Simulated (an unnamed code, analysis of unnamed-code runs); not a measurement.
## The vacancy V_Al in SrAl2S4 (Cccm) at charge −1

Aim: the structure, spin and electronic states of V_Al in SrAl2S4 (Cccm) with charge −1. The model is a cell of 56 host atoms with 1 Al taken out.

Method: plane-wave PAW DFT, PBEsol; relaxation and single points of a defect supercell at fixed charge in a uniform background, in the unnamed code.

### Step 1. Set-up

The cell holds 55 atoms: 8 Sr, 15 Al and 32 S. Its edges and angles: a = 14.695 Å, b = 11.978 Å, c = 11.937 Å, α = 75.8°, β = 52.2°, γ = 52.0°. It derives from SrAl2S4 (space group Cccm). Nearest the centre at fractional (0.619, 0.381, 0.620): S30 at 2.25 Å, S47 at 2.27 Å, S53 at 2.27 Å, S27 at 2.29 Å, Al13 at 2.95 Å, Al14 at 2.98 Å, S25 at 3.71 Å, Sr4 at 3.76 Å. The cell carries charge −1.

The host's dielectric constants go in as inputs: (5.15, 4.65, 4.64) for the electrons alone, (9.32, 8.46, 7.92) with the ions, from a response run on this crystal (DFPT, PBEsol) at that run's own cell.

The cell's shortest repeat is 11.8 Å.

The total moment is held at 2 μB.

### Step 2. Relaxation, PBEsol

Each atom starts 0.05 Å or so off its site in a random direction: a symmetric start keeps its symmetry, and would miss off-centre moves and Jahn–Teller distortions. Forces are taken at the zone centre alone. The cell holds 1 electron more than the neutral one, with a uniform background that keeps it neutral on the whole. The moment is locked at 2 μB to get this spin state; other moments, where tried, are runs of their own.

File qm1_M2.relax_smeared/input.yaml:

```yaml
crystal:
  lattice:
    - [0.0, 10.36681709, 10.41477452]
    - [5.91708563, 0.0, 10.41477452]
    - [5.91708563, 10.36681709, 0.0]
  atoms:
    - { symbol: Sr, position: [0.375, 0.875, 0.125] }
    - { symbol: Sr, position: [0.375, 0.875, 0.625] }
    - { symbol: Sr, position: [0.875, 0.375, 0.125] }
    - { symbol: Sr, position: [0.875, 0.375, 0.625] }
    - { symbol: Sr, position: [0.125, 0.625, 0.375] }
    - { symbol: Sr, position: [0.125, 0.625, 0.875] }
    - { symbol: Sr, position: [0.625, 0.125, 0.375] }
    - { symbol: Sr, position: [0.625, 0.125, 0.875] }
    - { symbol: Al, position: [0.11860939, 0.88139061, 0.11981368] }
    - { symbol: Al, position: [0.11860939, 0.88139061, 0.61981368] }
    - { symbol: Al, position: [0.61860939, 0.38139061, 0.11981368] }
    - { symbol: Al, position: [0.38139061, 0.61860939, 0.38018632] }
    - { symbol: Al, position: [0.38139061, 0.61860939, 0.88018632] }
    - { symbol: Al, position: [0.88139061, 0.11860939, 0.38018632] }
    - { symbol: Al, position: [0.88139061, 0.11860939, 0.88018632] }
    - { symbol: Al, position: [0.36981368, 0.13018632, 0.36860939] }
    - { symbol: Al, position: [0.36981368, 0.13018632, 0.86860939] }
    - { symbol: Al, position: [0.86981368, 0.63018632, 0.36860939] }
    - { symbol: Al, position: [0.86981368, 0.63018632, 0.86860939] }
    - { symbol: Al, position: [0.13018632, 0.36981368, 0.13139061] }
    - { symbol: Al, position: [0.13018632, 0.36981368, 0.63139061] }
    - { symbol: Al, position: [0.63018632, 0.86981368, 0.13139061] }
    - { symbol: Al, position: [0.63018632, 0.86981368, 0.63139061] }
    - { symbol: S, position: [0.32363615, 0.67636385, 0.09106717] }
    - { symbol: S, position: [0.32363615, 0.67636385, 0.59106717] }
    - { symbol: S, position: [0.82363615, 0.17636385, 0.09106717] }
    - { symbol: S, position: [0.82363615, 0.17636385, 0.59106717] }
    - { symbol: S, position: [0.17636385, 0.82363615, 0.40893283] }
    - { symbol: S, position: [0.17636385, 0.82363615, 0.90893283] }
    - { symbol: S, position: [0.67636385, 0.32363615, 0.40893283] }
    - { symbol: S, position: [0.67636385, 0.32363615, 0.90893283] }
    - { symbol: S, position: [0.34106717, 0.15893283, 0.07363615] }
    - { symbol: S, position: [0.34106717, 0.15893283, 0.57363615] }
    - { symbol: S, position: [0.84106717, 0.65893283, 0.07363615] }
    - { symbol: S, position: [0.84106717, 0.65893283, 0.57363615] }
    - { symbol: S, position: [0.15893283, 0.34106717, 0.42636385] }
    - { symbol: S, position: [0.15893283, 0.34106717, 0.92636385] }
    - { symbol: S, position: [0.65893283, 0.84106717, 0.42636385] }
    - { symbol: S, position: [0.65893283, 0.84106717, 0.92636385] }
    - { symbol: S, position: [0.41743096, 0.91743096, 0.33256904] }
    - { symbol: S, position: [0.41743096, 0.91743096, 0.83256904] }
    - { symbol: S, position: [0.91743096, 0.41743096, 0.33256904] }
    - { symbol: S, position: [0.91743096, 0.41743096, 0.83256904] }
    - { symbol: S, position: [0.08256904, 0.08256904, 0.16743096] }
    - { symbol: S, position: [0.08256904, 0.08256904, 0.66743096] }
    - { symbol: S, position: [0.58256904, 0.58256904, 0.16743096] }
    - { symbol: S, position: [0.58256904, 0.58256904, 0.66743096] }
    - { symbol: S, position: [0.08256904, 0.58256904, 0.16743096] }
    - { symbol: S, position: [0.08256904, 0.58256904, 0.66743096] }
    - { symbol: S, position: [0.58256904, 0.08256904, 0.16743096] }
    - { symbol: S, position: [0.58256904, 0.08256904, 0.66743096] }
    - { symbol: S, position: [0.41743096, 0.41743096, 0.33256904] }
    - { symbol: S, position: [0.41743096, 0.41743096, 0.83256904] }
    - { symbol: S, position: [0.91743096, 0.91743096, 0.33256904] }
    - { symbol: S, position: [0.91743096, 0.91743096, 0.83256904] }
  host:
    repeats: [1, 1, 1]
    atoms:
      - { symbol: Sr, position: [0.375, 0.875, 0.125] }
      - { symbol: Sr, position: [0.375, 0.875, 0.625] }
      # ... 54 more atoms of the perfect host
total_charge: -1
basis:
  ecutwfc: 420
  xc_grid: 2
hamiltonian:
  xc: pbesol
kpoints:
  mp_grid: { grid: [1, 1, 1] }
magnetization:
  spin_polarized: true
  initial_magnetization: 2
  spin_locking: { lock_magnetization: hard }
scf:
  occupations: { method: fermi_dirac, width: 0.01 }
  max_iter: 60
output:
  forces: true
  charged_corrections:
    epsilon: [5.15, 4.65, 4.64]
    static_epsilon: [9.32, 8.46, 7.92]
    defect_position: [0.619155, 0.380845, 0.62021]
relax:
  f_tol: 0.01
  max_steps: 80
  random_displacement: { amplitude: 0.05, seed: 4403 }
checkpoint:
  write: "../qm1_M2.relax_smeared.run"
  compress: false
  write_wavefunctions: true
  write_every: 100000
```

The run is started by

```
dft run input.yaml --threads 4 --pin off --max-ram 7536MiB --backend cpu --events-out ev --progress --plain --runs-dir out
```

Numbers of over 12 decimals in the logs are rounded to 6 here.

What it wrote:

```text
[... repeated set-up lines and file paths are left out, and long positions are rounded to six places ...]
Engine: dft, aarch64-unknown-linux-gnu
Pseudopotentials: kind: paw
Pseudopotential: Sr, paw, valence charge 10, recommended cutoff 420 eV (normal), Sr.paw
Pseudopotential: Al, paw, valence charge 3, recommended cutoff 420 eV (normal), Al.paw
Pseudopotential: S, paw, valence charge 6, recommended cutoff 420 eV (normal), S.paw
Functional definition: PBEsol
  exchange = pbesol_x
  correlation = pbesol_c
Crystal: 55 atoms, lattice volume = 1277.713 Å³
Basis set: ecut = 420 eV, 24919 PW (Γ), exchange–correlation on 200×162×160 points (8 copies of the dense FFT grid, shifted against one another)
Bands: 215, of which v1, the nominal top of the filled ones, is band 159 counted from 1 (158 counted from 0)
Symmetry: 1 space group operations
k-points: 1
Non-local potential: Sr, projectors of the file, l = 0: 3, l = 1: 2, l = 2: 2
Non-local potential: Al, projectors of the file, l = 0: 2, l = 1: 2, l = 2: 1
Non-local potential: S, projectors of the file, l = 0: 2, l = 1: 2, l = 2: 2
PAW form: soft (Blöchl's): semilocal exchange-correlation on the pseudo side does not see the compensation charge
PAW frozen core: Sr, regenerated for the run's functional, and the local potential with it (the file was generated under x = pbe(κ = 0.804, μ = 0.219515), c = pbe(β = 0.066725))
PAW frozen core: Al, regenerated for the run's functional, and the local potential with it (the file was generated under x = pbe(κ = 0.804, μ = 0.219515), c = pbe(β = 0.066725))
PAW frozen core: S, regenerated for the run's functional, and the local potential with it (the file was generated under x = pbe(κ = 0.804, μ = 0.219515), c = pbe(β = 0.066725))
PAW one-centre angular grid: Sr, 110 points (default); XC on 64 Gauss nodes
PAW one-centre angular grid: Al, 110 points (default); XC on 64 Gauss nodes
PAW one-centre angular grid: S, 110 points (default); XC on 64 Gauss nodes
Initial density: superposition of atomic densities (chi_scale 0.1, normalization cell, long waves kept (reshape's long-wave potential 0.06 eV rms))
Starting moments: Σ|m| = 2 μB on 55 of 55 sites
Initial wavefunctions: pseudopotential atomic-orbital guess
Functional: x = pbesol(κ = 0.804, μ = 0.123457), c = pbesol(β = 0.046)
SCF iter   1: F=—  HF=-64202.785378 eV  |F-HF|=—  |Δ(HF+E_count)|=         —  Δρ=1.92e-2 (↑1.77e-2 ↓1.92e-2)  dr2=2.78e1  dr2_m=2.12e-1  M=2.000 μB ∫|m|=2.028 μB  β_m=0.30  ethr=3.10e-3  ⟨swp⟩=9.0  Hψ=2532  notcnv=0  defer=10
preconditioner: auto → Resta (q_TF=auto, 2.164 Å⁻¹)  ε∞=4.3  [insulator: Δε(μ)=0.239 eV  Ē_g=9.116 eV  σ=0.010 eV  W_gap=1.00  n_scr=192 (ndim 8)  ℏωp=16.6 eV  f_vac=0.000  D(μ)=0.00/eV (n_scr^D=0)  ε∞_Penn≈4.3]
spin=Collinear: Resta preconditioning applied to the charge; magnetization (m = ρ↑ − ρ↓) channel mixes plain (no charge-response kernel on spin).
SCF iter   2: F=—  HF=-64197.810663 eV  |F-HF|=—  |Δ(HF+E_count)|=    4.97e0  Δρ=1.36e-2 (↑1.28e-2 ↓1.36e-2)  dr2=1.44e1  dr2_m=1.14e-1  M=2.000 μB ∫|m|=2.035 μB  β_m=0.65  ethr=3.10e-3  ⟨swp⟩=3.0  Hψ=512  notcnv=0  defer=102
SCF iter   3: F=—  HF=-64192.837697 eV  |F-HF|=—  |Δ(HF+E_count)|=    4.97e0  Δρ=6.56e-3 (↑2.47e-3 ↓6.56e-3)  dr2=2.17e0  dr2_m=8.87e-2  M=2.000 μB ∫|m|=2.125 μB  β_m=0.59  ethr=3.10e-3  ⟨swp⟩=4.0  Hψ=674  notcnv=0  defer=102
SCF iter   4: F=—  HF=-64192.594510 eV  |F-HF|=—  |Δ(HF+E_count)|=   2.43e-1  Δρ=1.72e-3 (↑1.63e-3 ↓1.72e-3)  dr2=1.66e-1  dr2_m=1.10e-3  M=2.000 μB ∫|m|=2.130 μB  β_m=0.74  ethr=6.83e-4  ⟨swp⟩=2.5  Hψ=696  notcnv=0  defer=102
SCF iter   5: F=—  HF=-64192.621376 eV  |F-HF|=—  |Δ(HF+E_count)|=   2.69e-2  Δρ=6.90e-4 (↑3.89e-4 ↓6.90e-4)  dr2=3.03e-2  dr2_m=8.45e-4  M=2.000 μB ∫|m|=2.141 μB  β_m=0.78  ethr=5.23e-5  ⟨swp⟩=4.0  Hψ=484  notcnv=0  defer=102
SCF iter   6: F=—  HF=-64192.634984 eV  |F-HF|=—  |Δ(HF+E_count)|=   1.36e-2  Δρ=1.07e-3 (↑2.17e-4 ↓1.07e-3)  dr2=5.46e-2  dr2_m=2.77e-3  M=2.000 μB ∫|m|=2.143 μB  β_m=0.61  ethr=9.52e-6  ⟨swp⟩=4.0  Hψ=549  notcnv=0  defer=102
SCF iter   7: F=—  HF=-64192.633839 eV  |F-HF|=—  |Δ(HF+E_count)|=   1.14e-3  Δρ=1.62e-4 (↑1.20e-4 ↓1.62e-4)  dr2=2.34e-3  dr2_m=3.05e-5  M=2.000 μB ∫|m|=2.143 μB  β_m=0.78  ethr=9.52e-6  ⟨swp⟩=3.0  Hψ=534  notcnv=0  defer=102
SCF iter   8: F=—  HF=-64192.638411 eV  |F-HF|=—  |Δ(HF+E_count)|=   4.57e-3  Δρ=5.93e-5 (↑4.55e-5 ↓5.93e-5)  dr2=4.03e-4  dr2_m=3.68e-6  M=2.000 μB ∫|m|=2.143 μB  β_m=0.86  ethr=7.37e-7  ⟨swp⟩=3.0  Hψ=636  notcnv=0  defer=102
SCF iter   9: F=—  HF=-64192.639315 eV  |F-HF|=—  |Δ(HF+E_count)|=   9.04e-4  Δρ=1.63e-5 (↑1.45e-5 ↓1.63e-5)  dr2=2.59e-5  dr2_m=1.79e-7  M=2.000 μB ∫|m|=2.143 μB  β_m=0.93  ethr=1.27e-7  ⟨swp⟩=3.0  Hψ=638  notcnv=0  defer=102
SCF iter  10: F=—  HF=-64192.639397 eV  |F-HF|=—  |Δ(HF+E_count)|=   8.21e-5  Δρ=5.88e-6 (↑4.72e-6 ↓5.88e-6)  dr2=2.87e-6  dr2_m=3.96e-8  M=2.000 μB ∫|m|=2.143 μB  β_m=0.92  ethr=8.14e-9  ⟨swp⟩=3.0  Hψ=636  notcnv=0  defer=102
SCF iter  11: F=-64192.639401 eV  HF=-64192.639401 eV  |F-HF|=4.68e-8  |Δ(HF+E_count)|=   3.56e-6  Δρ=1.72e-6 (↑1.37e-6 ↓1.72e-6)  dr2=1.63e-7  dr2_m=3.26e-9  M=2.000 μB ∫|m|=2.143 μB  ethr=7.86e-10  ⟨swp⟩=4.0  Hψ=1216  notcnv=0
SCF 1 converged in 11 iterations: F = -64192.639401 eV  dr2 = 1.63e-7
  greatest PAW one-centre occupation: 0.986 electrons in one spin orbital (limit 2), on the Sr atom at site 2 (counted from 0), in its partial waves of l = 0
relax step   1: F+E_penalty+E_count = -64192.63940065 eV  Δ(F+E_penalty+E_count) = +0.000e0 eV  max|allowed force component| = 1.316e0 eV/Å  Δτ_max = 0.0000 Å  (11 SCF iters, dr2 threshold 2.50e-6 eV, accepted)
[... the SCF cycles and remarks between the steps are left out from here to the last step ...]
relax step   2: F+E_penalty+E_count = -64193.46329945 eV  Δ(F+E_penalty+E_count) = -8.239e-1 eV  max|allowed force component| = 5.416e-1 eV/Å  Δτ_max = 0.1986 Å  (9 SCF iters, dr2 threshold 1.00e-4 eV, accepted)
relax step   3: F+E_penalty+E_count = -64193.60094735 eV  Δ(F+E_penalty+E_count) = -1.376e-1 eV  max|allowed force component| = 1.290e-1 eV/Å  Δτ_max = 0.0955 Å  (8 SCF iters, dr2 threshold 1.83e-5 eV, accepted)
relax step   4: F+E_penalty+E_count = -64193.61966076 eV  Δ(F+E_penalty+E_count) = -1.871e-2 eV  max|allowed force component| = 2.582e-2 eV/Å  Δτ_max = 0.0291 Å  (8 SCF iters, dr2 threshold 1.04e-6 eV, accepted)
SCF iter   1: F=—  HF=-64193.619001 eV  |F-HF|=—  |Δ(HF+E_count)|=         —  Δρ=1.12e-4 (↑1.00e-4 ↓1.12e-4)  dr2=4.97e-4  dr2_m=1.30e-5  M=2.000 μB ∫|m|=2.145 μB  β_m=0.30  ethr=2.68e-6  ⟨swp⟩=6.0  Hψ=1264  notcnv=0  defer=102
SCF iter   2: F=—  HF=-64193.618984 eV  |F-HF|=—  |Δ(HF+E_count)|=   1.76e-5  Δρ=8.00e-5 (↑7.32e-5 ↓8.00e-5)  dr2=2.39e-4  dr2_m=6.85e-6  M=2.000 μB ∫|m|=2.145 μB  β_m=0.64  ethr=1.56e-7  ⟨swp⟩=1.0  Hψ=496  notcnv=0  defer=102
SCF iter   3: F=—  HF=-64193.618963 eV  |F-HF|=—  |Δ(HF+E_count)|=   2.10e-5  Δρ=5.67e-5 (↑1.41e-5 ↓5.67e-5)  dr2=1.51e-4  dr2_m=7.83e-6  M=2.000 μB ∫|m|=2.145 μB  β_m=0.51  ethr=7.51e-8  ⟨swp⟩=2.0  Hψ=630  notcnv=0  defer=102
SCF iter   4: F=—  HF=-64193.618934 eV  |F-HF|=—  |Δ(HF+E_count)|=   2.83e-5  Δρ=1.10e-5 (↑7.84e-6 ↓1.10e-5)  dr2=5.94e-6  dr2_m=2.33e-7  M=2.000 μB ∫|m|=2.145 μB  β_m=0.55  ethr=4.75e-8  ⟨swp⟩=2.0  Hψ=523  notcnv=0  defer=102
SCF iter   5: F=—  HF=-64193.620142 eV  |F-HF|=—  |Δ(HF+E_count)|=   1.21e-3  Δρ=3.55e-6 (↑2.71e-6 ↓3.55e-6)  dr2=5.44e-7  dr2_m=2.63e-8  M=2.000 μB ∫|m|=2.145 μB  β_m=0.64  ethr=1.87e-9  ⟨swp⟩=2.0  Hψ=530  notcnv=0  defer=102
SCF iter   6: F=—  HF=-64193.620142 eV  |F-HF|=—  |Δ(HF+E_count)|=   1.59e-7  Δρ=3.33e-6 (↑1.13e-6 ↓3.33e-6)  dr2=5.90e-7  dr2_m=2.30e-8  M=2.000 μB ∫|m|=2.145 μB  β_m=0.64  ethr=3.14e-11  ⟨swp⟩=4.5  Hψ=1336  notcnv=0
iter 7 did not close the SCF: its close was put off for a magnetic moment that had not settled (scf_convergence_deferred on its scf_iter line)
SCF iter   7: F=-64193.620142 eV  HF=-64193.620142 eV  |F-HF|=8.99e-9  |Δ(HF+E_count)|=   2.41e-8  Δρ=6.66e-7 (↑4.80e-7 ↓6.66e-7)  dr2=2.18e-8  dr2_m=8.22e-10  M=2.000 μB ∫|m|=2.145 μB  β_m=0.78  ethr=3.14e-11  ⟨swp⟩=2.0  Hψ=1255  notcnv=0
SCF iter   8: F=-64193.620142 eV  HF=-64193.620142 eV  |F-HF|=1.67e-9  |Δ(HF+E_count)|=   1.57e-8  Δρ=1.53e-7 (↑1.38e-7 ↓1.53e-7)  dr2=2.03e-9  dr2_m=1.56e-11  M=2.000 μB ∫|m|=2.145 μB  ethr=6.85e-12  ⟨swp⟩=2.0  Hψ=1068  notcnv=0
SCF 5 converged in 8 iterations: F = -64193.620142 eV  dr2 = 2.03e-9
relax step   5: F+E_penalty+E_count = -64193.62014207 eV  Δ(F+E_penalty+E_count) = -4.813e-4 eV  max|allowed force component| = 3.956e-3 eV/Å  Δτ_max = 0.0061 Å  (8 SCF iters, accepted)
NSCF: frozen V_eff on 1 k-points
the band table was solved once a step of the walk had ended and its energy, with any forces and stress, was formed, with the checks that follow a solve (2122 applications of the Hamiltonian). They found nothing against the state; [...]
SCF converged after 8 iterations
Stability checked in part: among states of this total moment the steps that led to this state did not find it unstable. No probe was made; neither looks for a lower state of another moment (fixed_total_moment; see scf.lower_state_search)
Magnetization: 2.0000 μB (160.0000 up, 158.0000 down)
Absolute magnetization: 2.1420 μB (∫|ρ↑−ρ↓|, with the PAW one-centre terms)
Spin contamination: 0.0051 ħ² per cell (⟨S²⟩ above its minimum at these occupations)
Per-site moments (μB) at R_I (Å): [(0.000793039, 1.265913), (0.000906609, 1.248337), (0.00303865, 1.249286), [... 52 left out ...]
Free energy (F): -64193.620142 eV
Harris-Foulkes:  -64193.620142 eV  (|F-HF|=1.67e-9)
Internal energy: -64193.620142 eV  (E = F + TS)
E sigma→0 (E₀):  -64193.620142 eV
Entropy (-TS):   -0.000000 eV (-0.000 meV/atom)
Fermi energy:    4.932504 (↑ 6.344222, ↓ 4.932504) eV
--- Per-component energies (eV) ---
  E_band       = -1025.356079
  E_kinetic    = 5766.488892
  E_local      = -10352.190553  (includes V_loc(G=0)·N_el)
  E_nonlocal   = 2694.471768
  E_hartree    = 2987.135228
  E_xc         = -5066.612717
  E_vxc        = -4559.479924  (∫ρ·V_xc dr)
  E_paw        = -46673.071340  (= ΣΔE_a)
  E_vpaw       = -548.916622  (= ΣTr[D̂ρ^β])
  E_aug_tail   = 0.000002  (compensation charges beyond the density's cutoff)
  E_ewald      = -13553.185665
  E_core_change = 3.344242  (= ΣΔE_core)
  E_smearing   = -0.000000  (= −TS)
  E_closure    = 0.000000  (closes the sum)
  E_deformation_potential = -12.093208  (in the stress; not in F)
  Σ components = -64193.620142   (vs F -64193.620142, Δ=0.00e0)
--- Forces (eV/Å), atoms counted from 1 ---
  atom   1  Sr     0.00101112    -0.00011347     0.00112983
  atom   2  Sr    -0.00081759     0.00043006     0.00054112
  [... 1 atom left out ...]
  atom   4  Sr     0.00001533    -0.00212235    -0.00138843
  [... 3 atoms left out ...]
  atom   8  Sr    -0.00093902    -0.00147981    -0.00093233
  [... 4 atoms left out ...]
  atom  13  Al    -0.00340774    -0.00395547     0.00111494
  atom  14  Al     0.00169889    -0.00157720     0.00007560
  [... 10 atoms left out ...]
  atom  25  S      0.00060816    -0.00046977     0.00106352
  [... 1 atom left out ...]
  atom  27  S     -0.00006575     0.00111365     0.00035528
  [... 2 atoms left out ...]
  atom  30  S      0.00394946     0.00107792    -0.00104464
  [... 11 atoms left out ...]
  atom  42  S     -0.00104734    -0.00116080     0.00203548
  [... 4 atoms left out ...]
  atom  47  S     -0.00147475     0.00071986     0.00031423
  [... 5 atoms left out ...]
  atom  53  S     -0.00179628     0.00184360    -0.00033804
  [... 2 atoms left out ...]
  max |Σ_I F_I| component: 3.20e-5 eV/Å
--- Charged-cell corrections in eV (Makov–Payne, q = -1.000 e, ε = [9.320, 8.460, 7.920]) ---
  F (periodic)     = -64193.620142  (uncorrected; the corrections below are reported, never added to it)
  E_corr1          = +0.223219  (monopole, q²α_M/2ε̄L, of the cell on which ε is isotropic)
  F Makov-Payne    = -64193.396923  (F + E_corr1; no measured alignment; for a localised charge, not one spread in a band: unchecked)
  no potential alignment in this run, which stands beside a crystal: run the host's input off dft write-host-input, and read the two finished runs by dft place-levels (neither reads a slab, a wire or a sheet, whose cell leaves a vacuum)
--- Band table (eV) ---
  k-point 0 ↑: bands = ["-29.3337", "-29.3333", "-29.2466", "-29.2461", [... 207 left out ...] "10.4438", "10.4804", "10.5663", "10.5703"]
  k-point 0 ↓: bands = ["-29.3333", "-29.3329", "-29.2448", "-29.2443", [... 207 left out ...] "10.4508", "10.4946", "10.5913", "10.5969"]
--- Relaxed structure (5 steps of the walk, 5 accepted, 0 SCFs on fresh bases) ---
  F+E_penalty+E_count = -64193.62014207 eV   max|allowed force component| = 3.956e-3 eV/Å
  atoms:
    - { symbol: Sr, position: [0.376600, 0.873547, 0.123700] }
    - { symbol: Sr, position: [0.376597, 0.870215, 0.626446] }
    [... 1 atom left out ...]
    - { symbol: Sr, position: [0.864946, 0.374819, 0.624419] }
    [... 3 atoms left out ...]
    - { symbol: Sr, position: [0.625256, 0.135319, 0.864031] }
    [... 4 atoms left out ...]
    - { symbol: Al, position: [0.383672, 0.616415, 0.877999] }
    - { symbol: Al, position: [0.884434, 0.115752, 0.381502] }
    [... 10 atoms left out ...]
    - { symbol: S, position: [0.318828, 0.681298, 0.593731] }
    [... 1 atom left out ...]
    - { symbol: S, position: [0.836659, 0.163499, 0.585489] }
    [... 2 atoms left out ...]
    - { symbol: S, position: [0.685521, 0.314692, 0.410013] }
    [... 11 atoms left out ...]
    - { symbol: S, position: [0.921715, 0.415043, 0.328640] }
    [... 4 atoms left out ...]
    - { symbol: S, position: [0.576558, 0.588460, 0.672034] }
    [... 5 atoms left out ...]
    - { symbol: S, position: [0.411624, 0.423578, 0.836879] }
    [... 2 atoms left out ...]
```

Wall time 80 s (4 threads of Arm Neoverse V1, shared host); peak memory 2 GiB.

The steps of the relaxation:

| step | energy less that of the first step (eV) | largest force component (eV/Å) |
| --- | --- | --- |
| 1 | 0.0000 | 1.3164 |
| 2 | -0.8239 | 0.5416 |
| 3 | -0.9615 | 0.1290 |
| 4 | -0.9803 | 0.0258 |
| 5 | -0.9807 | 0.0040 |

The atoms that moved most (Å, from the sites as typed, ahead of the random displacement, the mean shift of all atoms taken out):

| atom | dx | dy | dz | length |
| --- | --- | --- | --- | --- |
| Sr8 | -0.003 | -0.117 | 0.109 | 0.159 |
| Sr4 | -0.003 | -0.116 | -0.108 | 0.159 |
| S27 | -0.108 | 0.071 | 0.000 | 0.129 |
| S30 | -0.045 | 0.100 | 0.001 | 0.110 |
| Sr7 | 0.025 | 0.056 | 0.034 | 0.070 |
| Sr3 | 0.025 | 0.055 | -0.033 | 0.069 |
| S53 | 0.063 | -0.021 | 0.002 | 0.067 |
| S47 | 0.063 | -0.020 | -0.003 | 0.067 |

The largest force component ends at 0.0040 eV/Å, within the tolerance of 0.01 eV/Å. The energy fell by 0.98 eV, counted from the randomly displaced start.

The atoms nearest to the centre after the run:

| atom | distance (Å) |
| --- | --- |
| S30 | 2.207 |
| S53 | 2.304 |
| S47 | 2.306 |
| S27 | 2.420 |
| Al13 | 2.928 |
| Al14 | 2.996 |
| Sr8 | 3.603 |
| Sr4 | 3.606 |

(Continued in part 2 of 2.)

[Logs are printed without paths, hosts, clocks, repeated set-up lines and the standing remarks that a program may print on its own settings, such as how far it seeks lower states.]

[Hosts, paths, dates, database ids (printed as entryN), source tags and the programs' standing remarks are cut or masked in the printed files.]

[A defect's name tells the site on which it was built; relaxed atoms can leave that site.]

[For some hosts the program warned that the k-mesh of the response run may be too coarse for force constants and the static dielectric constant; such warnings are not shown here.]
